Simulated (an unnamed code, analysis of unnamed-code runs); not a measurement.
# Charge state 0 of Ga_i (6-fold void) in GaN (F-43m)

One charge state (0) of a self-interstitial in GaN (F-43m), run in a cell of 54 host atoms with 1 Ga put in.

Calculated with the unnamed code; plane-wave PAW DFT, PBE; relaxation and single points of a defect supercell.

## 1. Starting point

The cell holds 55 atoms: 28 Ga and 27 N. Its edges and angles: a = 9.650 Å, b = 9.650 Å, c = 9.650 Å, α = 60.0°, β = 60.0°, γ = 60.0°. It derives from GaN (space group F-43m). Nearest the centre at fractional (0.208, 0.875, 0.708): Ga55 at 0.00 Å, Ga5 at 1.89 Å, N18 at 1.89 Å, Ga35 at 1.89 Å, N6 at 1.89 Å, Ga23 at 1.89 Å, N36 at 1.89 Å, N4 at 2.95 Å.

Coordinates:

```xyz
55
Lattice="0.0000 6.8233 6.8233 6.8233 0.0000 6.8233 6.8233 6.8233 0.0000" Properties=species:S:1:pos:R:3 pbc="T T T"
Ga    0.0000    0.0000    0.0000
N     1.1372    1.1372    1.1372
Ga    2.2744    2.2744    0.0000
N     3.4116    3.4116    1.1372
Ga    4.5488    4.5488    0.0000
N     5.6861    5.6861    1.1372
Ga    2.2744    0.0000    2.2744
N     3.4116    1.1372    3.4116
Ga    4.5488    2.2744    2.2744
N     5.6861    3.4116    3.4116
Ga    6.8233    4.5488    2.2744
N     7.9605    5.6861    3.4116
Ga    4.5488    0.0000    4.5488
N     5.6861    1.1372    5.6861
Ga    6.8233    2.2744    4.5488
N     7.9605    3.4116    5.6861
Ga    9.0977    4.5488    4.5488
N    10.2349    5.6861    5.6861
Ga    0.0000    2.2744    2.2744
N     1.1372    3.4116    3.4116
Ga    2.2744    4.5488    2.2744
N     3.4116    5.6861    3.4116
Ga    4.5488    6.8233    2.2744
N     5.6861    7.9605    3.4116
Ga    2.2744    2.2744    4.5488
N     3.4116    3.4116    5.6861
Ga    4.5488    4.5488    4.5488
N     5.6861    5.6861    5.6861
Ga    6.8233    6.8233    4.5488
N     7.9605    7.9605    5.6861
Ga    4.5488    2.2744    6.8233
N     5.6861    3.4116    7.9605
Ga    6.8233    4.5488    6.8233
N     7.9605    5.6861    7.9605
Ga    9.0977    6.8233    6.8233
N    10.2349    7.9605    7.9605
Ga    0.0000    4.5488    4.5488
N     1.1372    5.6861    5.6861
Ga    2.2744    6.8233    4.5488
N     3.4116    7.9605    5.6861
Ga    4.5488    9.0977    4.5488
N     5.6861   10.2349    5.6861
Ga    2.2744    4.5488    6.8233
N     3.4116    5.6861    7.9605
Ga    4.5488    6.8233    6.8233
N     5.6861    7.9605    7.9605
Ga    6.8233    9.0977    6.8233
N     7.9605   10.2349    7.9605
Ga    4.5488    4.5488    9.0977
N     5.6861    5.6861   10.2349
Ga    6.8233    6.8233    9.0977
N     7.9605    7.9605   10.2349
Ga    9.0977    9.0977    9.0977
N    10.2349   10.2349   10.2349
Ga   10.8035    6.2547    7.3919
```

Known beforehand: the electronic dielectric constant, 6.00, and the static one, 10.56, computed on the host (DFPT, PBEsol, on the r2SCAN cell), and a cell off the functional's own equilibrium shifts the ionic part.

The cell's shortest repeat is 9.6 Å.

The total moment is held at 1 μB.

## 2. Geometry, PBE

Each atom starts 0.05 Å or so off its site in a random direction: a symmetric start keeps its symmetry, and would miss off-centre moves and Jahn–Teller distortions. Forces are taken at the zone centre alone. The electron count is odd, so at least one spin is unpaired; this run locks the moment at 1 μB.

The input, q0_M1.relax_smeared/input.yaml:

```yaml
crystal:
  lattice:
    - [0.0, 2.27442012, 2.27442012]
    - [2.27442012, 0.0, 2.27442012]
    - [2.27442012, 2.27442012, 0.0]
  atoms:
    - { symbol: Ga, position: [0.0, 0.0, 0.0] }
    - { symbol: "N", position: [0.25, 0.25, 0.25] }
  supercell: [3, 3, 3]
  defects:
    - { interstitial: { symbol: Ga, position: [0.208333, 0.875, 0.708333] } }
basis:
  ecutwfc: 420
  xc_grid: 2
hamiltonian:
  xc: pbe
  pseudopotentials: { kind: paw, paw: { folder: soft_1 } }
kpoints:
  mp_grid: { grid: [1, 1, 1] }
magnetization:
  spin_polarized: true
  initial_magnetization: 1
  spin_locking: { lock_magnetization: hard }
scf:
  occupations: { method: fermi_dirac, width: 0.01 }
  max_iter: 100
output:
  forces: true
  charged_corrections: { epsilon: 6.0, static_epsilon: 10.56 }
relax:
  f_tol: 0.01
  max_steps: 80
  random_displacement: { amplitude: 0.05, seed: 9631 }
checkpoint:
  write: "../q0_M1.relax_smeared.run"
  compress: false
  write_wavefunctions: true
  write_every: 100000
```

Command:

```bash
> dft run input.yaml --threads 4 --pin off --max-ram 7536MiB --backend cpu --events-out ev --progress --plain --runs-dir out
```

Numbers of over 12 decimals in the logs are rounded to 6 here.

The program printed:

```text
[... repeated set-up lines and file paths are left out, and long positions are rounded to six places ...]
Engine: dft, aarch64-unknown-linux-gnu
Pseudopotentials: kind: paw
Pseudopotential: Ga, paw, valence charge 13, recommended cutoff 420 eV (normal), soft_1/Ga.paw
Pseudopotential: N, paw, valence charge 5, recommended cutoff 420 eV (normal), soft_1/N.paw
Functional definition: PBE
  parameter kappa = 0.804
  parameter beta = 0.066725
  exchange = pbe_x(kappa = kappa, mu = beta*pi^2/3)
  correlation = pbe_c(beta = beta)
Crystal: 55 atoms, lattice volume = 635.339 Å³
Basis set: ecut = 420 eV, 12387 PW (Γ), exchange–correlation on 144×144×144 points (8 copies of the dense FFT grid, shifted against one another)
Bands: 305, of which v1, the nominal top of the filled ones, is band 250 counted from 1 (249 counted from 0)
Symmetry: 1 space group operations
k-points: 1
Non-local potential: Ga, projectors of the file, l = 0: 2, l = 1: 2, l = 2: 3, l = 3: 1
Non-local potential: N, projectors of the file, l = 0: 2, l = 1: 2, l = 2: 1
PAW form: soft (Blöchl's): semilocal exchange-correlation on the pseudo side does not see the compensation charge
PAW one-centre angular grid: Ga, 590 points (default); XC on 64 Gauss nodes
PAW one-centre angular grid: N, 110 points (default); XC on 64 Gauss nodes
Initial density: superposition of atomic densities (chi_scale 0.1, normalization cell, long waves kept (reshape's long-wave potential 0.19 eV rms))
Starting moments: Σ|m| = 1 μB on 55 of 55 sites
Initial wavefunctions: pseudopotential atomic-orbital guess
Functional: x = pbe(κ = 0.804, μ = 0.219515), c = pbe(β = 0.066725)
SCF iter   1: F=—  HF=-116313.276186 eV  |F-HF|=—  |Δ(HF+E_count)|=         —  Δρ=5.72e-2 (↑5.51e-2 ↓5.72e-2)  dr2=7.50e1  dr2_m=3.50e-2  M=1.000 μB ∫|m|=1.034 μB  β_m=0.30  ethr=3.10e-3  ⟨swp⟩=6.0  Hψ=2008  notcnv=0  defer=6
preconditioner: auto → Resta (q_TF=auto, 2.621 Å⁻¹)  ε∞=4.9  [insulator: Δε(μ)=0.785 eV  Ē_g=16.694 eV  σ=0.010 eV  W_gap=1.00  n_scr=180 (ndim 8)  ℏωp=32.9 eV  f_vac=0.000  D(μ)=0.00/eV (n_scr^D=0)  ε∞_Penn≈4.9]
spin=Collinear: Resta preconditioning applied to the charge; magnetization (m = ρ↑ − ρ↓) channel mixes plain (no charge-response kernel on spin).
SCF iter   2: F=—  HF=-116298.574168 eV  |F-HF|=—  |Δ(HF+E_count)|=    1.47e1  Δρ=3.45e-2 (↑3.28e-2 ↓3.45e-2)  dr2=2.43e1  dr2_m=2.14e-2  M=1.000 μB ∫|m|=1.040 μB  β_m=0.48  ethr=3.10e-3  ⟨swp⟩=2.0  Hψ=877  notcnv=0  defer=101
SCF iter   3: F=—  HF=-116292.906991 eV  |F-HF|=—  |Δ(HF+E_count)|=    5.67e0  Δρ=1.10e-2 (↑1.08e-2 ↓1.10e-2)  dr2=1.92e0  dr2_m=6.83e-3  M=1.000 μB ∫|m|=1.067 μB  β_m=0.68  ethr=3.10e-3  ⟨swp⟩=3.5  Hψ=1005  notcnv=0  defer=101
SCF iter   4: F=—  HF=-116292.678504 eV  |F-HF|=—  |Δ(HF+E_count)|=   2.28e-1  Δρ=2.14e-3 (↑2.14e-3 ↓2.10e-3)  dr2=1.15e-1  dr2_m=2.32e-4  M=1.000 μB ∫|m|=1.096 μB  β_m=0.70  ethr=3.84e-4  ⟨swp⟩=3.0  Hψ=1211  notcnv=0  defer=101
SCF iter   5: F=—  HF=-116292.702111 eV  |F-HF|=—  |Δ(HF+E_count)|=   2.36e-2  Δρ=1.43e-3 (↑1.41e-3 ↓1.43e-3)  dr2=2.99e-2  dr2_m=3.66e-5  M=1.000 μB ∫|m|=1.099 μB  β_m=0.75  ethr=2.31e-5  ⟨swp⟩=2.0  Hψ=1016  notcnv=0  defer=101
SCF iter   6: F=—  HF=-116292.716300 eV  |F-HF|=—  |Δ(HF+E_count)|=   1.42e-2  Δρ=3.37e-4 (↑3.31e-4 ↓3.37e-4)  dr2=2.74e-3  dr2_m=3.65e-6  M=1.000 μB ∫|m|=1.101 μB  β_m=0.81  ethr=5.99e-6  ⟨swp⟩=3.0  Hψ=1019  notcnv=0  defer=101
SCF iter   7: F=—  HF=-116292.718766 eV  |F-HF|=—  |Δ(HF+E_count)|=   2.47e-3  Δρ=1.05e-4 (↑1.03e-4 ↓1.05e-4)  dr2=2.58e-4  dr2_m=3.43e-7  M=1.000 μB ∫|m|=1.101 μB  β_m=0.79  ethr=5.50e-7  ⟨swp⟩=2.0  Hψ=1018  notcnv=0  defer=101
SCF iter   8: F=—  HF=-116292.719283 eV  |F-HF|=—  |Δ(HF+E_count)|=   5.17e-4  Δρ=4.78e-5 (↑4.78e-5 ↓4.53e-5)  dr2=4.26e-5  dr2_m=1.24e-7  M=1.000 μB ∫|m|=1.101 μB  β_m=0.82  ethr=5.18e-8  ⟨swp⟩=2.0  Hψ=1109  notcnv=0  defer=101
SCF iter   9: F=—  HF=-116292.719319 eV  |F-HF|=—  |Δ(HF+E_count)|=   3.63e-5  Δρ=1.23e-5 (↑1.23e-5 ↓1.22e-5)  dr2=3.18e-6  dr2_m=1.16e-8  M=1.000 μB ∫|m|=1.101 μB  β_m=0.86  ethr=8.54e-9  ⟨swp⟩=2.0  Hψ=1008  notcnv=0  defer=101
SCF iter  10: F=-116292.719322 eV  HF=-116292.719323 eV  |F-HF|=1.97e-6  |Δ(HF+E_count)|=   4.67e-6  Δρ=7.59e-6 (↑7.59e-6 ↓7.56e-6)  dr2=1.20e-6  dr2_m=3.50e-9  M=1.000 μB ∫|m|=1.101 μB  ethr=5.01e-10  ⟨swp⟩=5.0  Hψ=2032  notcnv=0
SCF 1 converged in 10 iterations: F = -116292.719322 eV  dr2 = 1.20e-6
  greatest PAW one-centre occupation: 0.997 electrons in one spin orbital (limit 2), on the Ga atom at site 54 (counted from 0), in its partial waves of l = 2
relax step   1: F+E_penalty+E_count = -116292.71932152 eV  Δ(F+E_penalty+E_count) = +0.000e0 eV  max|allowed force component| = 1.408e1 eV/Å  Δτ_max = 0.0000 Å  (10 SCF iters, dr2 threshold 2.50e-6 eV, accepted)
[... the SCF cycles and remarks between the steps are left out from here to the last step ...]
relax step   2: F+E_penalty+E_count = -116299.02688274 eV  Δ(F+E_penalty+E_count) = -6.308e0 eV  max|allowed force component| = 5.556e0 eV/Å  Δτ_max = 0.1968 Å  (7 SCF iters, dr2 threshold 1.00e-4 eV, accepted)
relax step   3: F+E_penalty+E_count = -116301.08389378 eV  Δ(F+E_penalty+E_count) = -2.057e0 eV  max|allowed force component| = 4.695e-1 eV/Å  Δτ_max = 0.2000 Å  (7 SCF iters, dr2 threshold 1.00e-4 eV, accepted)
relax step   4: F+E_penalty+E_count = -116301.13869124 eV  Δ(F+E_penalty+E_count) = -5.480e-2 eV  max|allowed force component| = 1.778e-1 eV/Å  Δτ_max = 0.0520 Å  (6 SCF iters, dr2 threshold 1.38e-5 eV, accepted)
relax step   5: F+E_penalty+E_count = -116301.16125090 eV  Δ(F+E_penalty+E_count) = -2.256e-2 eV  max|allowed force component| = 2.156e-1 eV/Å  Δτ_max = 0.0774 Å  (7 SCF iters, dr2 threshold 1.97e-6 eV, accepted)
relax step   6: F+E_penalty+E_count = -116301.18363659 eV  Δ(F+E_penalty+E_count) = -2.239e-2 eV  max|allowed force component| = 1.655e-1 eV/Å  Δτ_max = 0.0407 Å  (6 SCF iters, dr2 threshold 6.67e-6 eV, accepted)
relax step   7: F+E_penalty+E_count = -116301.21471808 eV  Δ(F+E_penalty+E_count) = -3.108e-2 eV  max|allowed force component| = 2.537e-1 eV/Å  Δτ_max = 0.0727 Å  (6 SCF iters, dr2 threshold 1.62e-5 eV, accepted)
relax step   8: F+E_penalty+E_count = -116301.31453706 eV  Δ(F+E_penalty+E_count) = -9.982e-2 eV  max|allowed force component| = 7.612e-1 eV/Å  Δτ_max = 0.1951 Å  (7 SCF iters, dr2 threshold 3.79e-5 eV, accepted)
relax step   9: F+E_penalty+E_count = -116301.53264718 eV  Δ(F+E_penalty+E_count) = -2.181e-1 eV  max|allowed force component| = 9.879e-1 eV/Å  Δτ_max = 0.1954 Å  (6 SCF iters, dr2 threshold 1.00e-4 eV, accepted)
relax step  10: F+E_penalty+E_count = -116301.80870975 eV  Δ(F+E_penalty+E_count) = -2.761e-1 eV  max|allowed force component| = 6.750e-1 eV/Å  Δτ_max = 0.1952 Å  (6 SCF iters, dr2 threshold 1.00e-4 eV, accepted)
relax step  11: F+E_penalty+E_count = -116301.94941019 eV  Δ(F+E_penalty+E_count) = -1.407e-1 eV  max|allowed force component| = 1.706e-1 eV/Å  Δτ_max = 0.1609 Å  (7 SCF iters, dr2 threshold 1.00e-4 eV, accepted)
relax step  12: F+E_penalty+E_count = -116301.96131698 eV  Δ(F+E_penalty+E_count) = -1.191e-2 eV  max|allowed force component| = 1.425e-1 eV/Å  Δτ_max = 0.0673 Å  (7 SCF iters, dr2 threshold 1.86e-6 eV, accepted)
relax step  13: F+E_penalty+E_count = -116301.95822987 eV  Δ(F+E_penalty+E_count) = +3.087e-3 eV  max|allowed force component| = 1.712e-1 eV/Å  Δτ_max = 0.0662 Å  (8 SCF iters, dr2 threshold 1.30e-6 eV, rejected (line search))
relax step  14: F+E_penalty+E_count = -116301.96602390 eV  Δ(F+E_penalty+E_count) = -4.707e-3 eV  max|allowed force component| = 5.148e-2 eV/Å  Δτ_max = 0.0297 Å  (8 SCF iters, accepted)
relax step  15: F+E_penalty+E_count = -116301.96667971 eV  Δ(F+E_penalty+E_count) = -6.558e-4 eV  max|allowed force component| = 1.133e-2 eV/Å  Δτ_max = 0.0057 Å  (6 SCF iters, dr2 threshold 3.46e-7 eV, accepted)
SCF iter   1: F=—  HF=-116301.966349 eV  |F-HF|=—  |Δ(HF+E_count)|=         —  Δρ=1.05e-4 (↑9.74e-5 ↓1.05e-4)  dr2=1.07e-4  dr2_m=3.00e-6  M=1.000 μB ∫|m|=1.129 μB  β_m=0.30  ethr=2.15e-7  ⟨swp⟩=4.0  Hψ=1500  notcnv=0  defer=102
SCF iter   2: F=—  HF=-116301.966341 eV  |F-HF|=—  |Δ(HF+E_count)|=   7.64e-6  Δρ=7.21e-5 (↑6.74e-5 ↓7.21e-5)  dr2=4.99e-5  dr2_m=1.58e-6  M=1.000 μB ∫|m|=1.129 μB  β_m=0.61  ethr=2.14e-8  ⟨swp⟩=2.0  Hψ=719  notcnv=0  defer=102
SCF iter   3: F=—  HF=-116301.966723 eV  |F-HF|=—  |Δ(HF+E_count)|=   3.82e-4  Δρ=7.63e-6 (↑7.00e-6 ↓7.63e-6)  dr2=1.12e-6  dr2_m=3.32e-8  M=1.000 μB ∫|m|=1.129 μB  β_m=0.64  ethr=9.99e-9  ⟨swp⟩=2.0  Hψ=1004  notcnv=0  defer=102
SCF iter   4: F=—  HF=-116301.966724 eV  |F-HF|=—  |Δ(HF+E_count)|=   4.01e-7  Δρ=3.65e-6 (↑3.65e-6 ↓3.44e-6)  dr2=2.68e-7  dr2_m=8.30e-9  M=1.000 μB ∫|m|=1.129 μB  β_m=0.78  ethr=2.24e-10  ⟨swp⟩=2.0  Hψ=1007  notcnv=0  defer=102
iter 5 did not close the SCF: its close was put off for a magnetic moment that had not settled (scf_convergence_deferred on its scf_iter line)
SCF iter   5: F=-116301.966724 eV  HF=-116301.966724 eV  |F-HF|=2.31e-8  |Δ(HF+E_count)|=   9.68e-8  Δρ=1.42e-6 (↑1.42e-6 ↓1.39e-6)  dr2=5.08e-8  dr2_m=9.00e-10  M=1.000 μB ∫|m|=1.129 μB  β_m=0.74  ethr=2.00e-11  ⟨swp⟩=3.5  Hψ=1699  notcnv=0
SCF iter   6: F=-116301.966724 eV  HF=-116301.966724 eV  |F-HF|=2.50e-9  |Δ(HF+E_count)|=   2.42e-9  Δρ=4.59e-7 (↑4.59e-7 ↓4.42e-7)  dr2=5.82e-9  dr2_m=7.78e-11  M=1.000 μB ∫|m|=1.129 μB  ethr=1.02e-11  ⟨swp⟩=1.0  Hψ=1625  notcnv=0
SCF 16 converged in 6 iterations: F = -116301.966724 eV  dr2 = 5.82e-9
relax step  16: F+E_penalty+E_count = -116301.96672381 eV  Δ(F+E_penalty+E_count) = -4.410e-5 eV  max|allowed force component| = 6.590e-3 eV/Å  Δτ_max = 0.0042 Å  (6 SCF iters, accepted)
NSCF: frozen V_eff on 1 k-points
the band table was solved once a step of the walk had ended and its energy, with any forces and stress, was formed, with the checks that follow a solve (2229 applications of the Hamiltonian). They found nothing against the state; [...]
SCF converged after 6 iterations
Stability checked in part: among states of this total moment the steps that led to this state did not find it unstable. No probe was made; neither looks for a lower state of another moment (fixed_total_moment; see scf.lower_state_search)
Magnetization: 1.0000 μB (250.0000 up, 249.0000 down)
Absolute magnetization: 1.1184 μB (∫|ρ↑−ρ↓|, with the PAW one-centre terms)
Spin contamination: 0.0024 ħ² per cell (⟨S²⟩ above its minimum at these occupations)
Per-site moments (μB) at R_I (Å): [(0.00090435, 0.789877), (0.00372801, 0.791746), (0.00216628, 0.809491), [... 52 left out ...]
Free energy (F): -116301.966724 eV
Harris-Foulkes:  -116301.966724 eV  (|F-HF|=2.50e-9)
Internal energy: -116301.966724 eV  (E = F + TS)
E sigma→0 (E₀):  -116301.966724 eV
Fermi energy:    12.030059 (↑ 12.398774, ↓ 11.605236) eV
--- Per-component energies (eV) ---
  E_band       = -169.397554
  E_kinetic    = 6637.915903
  E_local      = -39809.441658  (includes V_loc(G=0)·N_el)
  E_nonlocal   = -1566.661467
  E_hartree    = 25174.258534
  E_xc         = -3369.588455
  E_vxc        = -3596.141719  (∫ρ·V_xc dr)
  E_paw        = -59357.095248  (= ΣΔE_a)
  E_vpaw       = -12183.604800  (= ΣTr[D̂ρ^β])
  E_aug_tail   = 0.019385  (compensation charges beyond the density's cutoff)
  E_ewald      = -44011.373718
  E_smearing   = -0.000000  (= −TS)
  E_closure    = -0.000000  (closes the sum)
  Σ components = -116301.966724   (vs F -116301.966724, Δ=0.00e0)
--- Forces (eV/Å), atoms counted from 1 ---
  atom   1  Ga    -0.00009843     0.00027058     0.00058175
  atom   2  N     -0.00002664     0.00011686    -0.00016688
  [... 1 atom left out ...]
  atom   4  N     -0.00063013    -0.00021134     0.00027169
  atom   5  Ga     0.00073561    -0.00157316    -0.00003115
  atom   6  N     -0.00659028     0.00408787    -0.00397407
  [... 11 atoms left out ...]
  atom  18  N      0.00077648     0.00374359     0.00298866
  [... 2 atoms left out ...]
  atom  21  Ga     0.00087656    -0.00094383     0.00005016
  [... 1 atom left out ...]
  atom  23  Ga     0.00062495     0.00007615     0.00135049
  [... 10 atoms left out ...]
  atom  34  N      0.00193328     0.00231743     0.00014232
  atom  35  Ga     0.00121774    -0.00301843    -0.00330339
  atom  36  N     -0.00086038     0.00127857     0.00024881
  [... 18 atoms left out ...]
  atom  55  Ga     0.00254641    -0.00593609    -0.00102560
  max |Σ_I F_I| component: 1.97e-5 eV/Å
--- Band table (eV) ---
  k-point 0 ↑: bands = ["-6.2811", "-5.7784", "-5.7627", "-5.7091", [... 297 left out ...] "18.5142", "18.9435", "19.0716", "19.2612"]
  k-point 0 ↓: bands = ["-6.2455", "-5.7491", "-5.7457", "-5.6390", [... 297 left out ...] "18.5381", "18.9644", "19.0984", "19.2788"]
--- Relaxed structure (16 steps of the walk, 15 accepted, 0 SCFs on fresh bases) ---
  F+E_penalty+E_count = -116301.96672381 eV   max|allowed force component| = 6.590e-3 eV/Å
  atoms:
    - { symbol: Ga, position: [-0.008543, 0.009485, 0.006536] }
    - { symbol: N, position: [0.084499, 0.084601, 0.081661] }
    [... 1 atom left out ...]
    - { symbol: N, position: [0.082066, 0.084095, 0.411982] }
    - { symbol: Ga, position: [-0.016414, 0.008861, 0.654478] }
    - { symbol: N, position: [0.091244, 0.067454, 0.749838] }
    [... 11 atoms left out ...]
    - { symbol: N, position: [0.058312, 0.752143, 0.749193] }
    [... 2 atoms left out ...]
    - { symbol: Ga, position: [0.331461, 0.002153, 0.334596] }
    [... 1 atom left out ...]
    - { symbol: Ga, position: [0.354608, 0.023803, 0.653256] }
    [... 10 atoms left out ...]
    - { symbol: N, position: [0.415432, 0.752477, 0.411730] }
    - { symbol: Ga, position: [0.324530, 0.650274, 0.647324] }
    - { symbol: N, position: [0.435367, 0.778738, 0.775794] }
    [... 18 atoms left out ...]
    - { symbol: Ga, position: [0.203744, 0.814892, 0.812003] }
```

The job ended after 2.6 min (4 threads of Arm Neoverse V1, shared host; peak memory 1.5 GiB).

Relaxation path:

| step | energy less that of the first step (eV) | largest force component (eV/Å) |
| --- | --- | --- |
| 1 | 0.0000 | 14.0768 |
| 2 | -6.3076 | 5.5559 |
| 3 | -8.3646 | 0.4695 |
| 4 | -8.4194 | 0.1778 |
| 5 | -8.4419 | 0.2156 |
| 6 | -8.4643 | 0.1655 |
| 7 | -8.4954 | 0.2537 |
| 8 | -8.5952 | 0.7612 |
| 9 | -8.8133 | 0.9879 |
| 10 | -9.0894 | 0.6750 |
| 11 | -9.2301 | 0.1706 |
| 12 | -9.2420 | 0.1425 |
| 13 | -9.2389 | 0.1712 |
| 14 | -9.2467 | 0.0515 |
| 15 | -9.2474 | 0.0113 |
| 16 | -9.2474 | 0.0066 |

Relaxation step 13 was tried and not accepted.

The atoms that moved most (Å, from the sites as typed, ahead of the random displacement, the mean shift of all atoms taken out):

```csv
atom,dx,dy,dz,length
Ga55,0.291,0.677,-0.439,0.858
N36,0.366,0.305,0.326,0.577
Ga35,-0.250,-0.191,-0.170,0.357
Ga23,0.065,0.055,0.310,0.321
Ga31,0.065,0.289,0.076,0.306
N18,0.003,-0.175,-0.154,0.233
Ga5,-0.029,-0.194,-0.050,0.202
Ga13,-0.029,-0.070,-0.173,0.189
```

The largest force component ends at 0.0066 eV/Å, within the tolerance of 0.01 eV/Å. The energy fell by 9.25 eV, counted from the randomly displaced start.

Neighbours of Ga55 at the end:

| atom | distance (Å) |
| --- | --- |
| N36 | 1.949 |
| N14 | 2.005 |
| N6 | 2.005 |
| N18 | 2.184 |
| Ga35 | 2.286 |
| Ga31 | 2.479 |
| Ga23 | 2.479 |
| Ga13 | 2.595 |
| Ga5 | 2.595 |

(Continued in part 2 of 3.)

[Logs are printed without paths, hosts, clocks, repeated set-up lines and the standing remarks that a program may print on its own settings, such as how far it seeks lower states.]

[Hosts, paths, dates, database ids (printed as entryN), source tags and the programs' standing remarks are cut or masked in the printed files.]

[A defect's name tells the site on which it was built; relaxed atoms can leave that site.]

[For some hosts the program warned that the k-mesh of the response run may be too coarse for force constants and the static dielectric constant; such warnings are not shown here.]
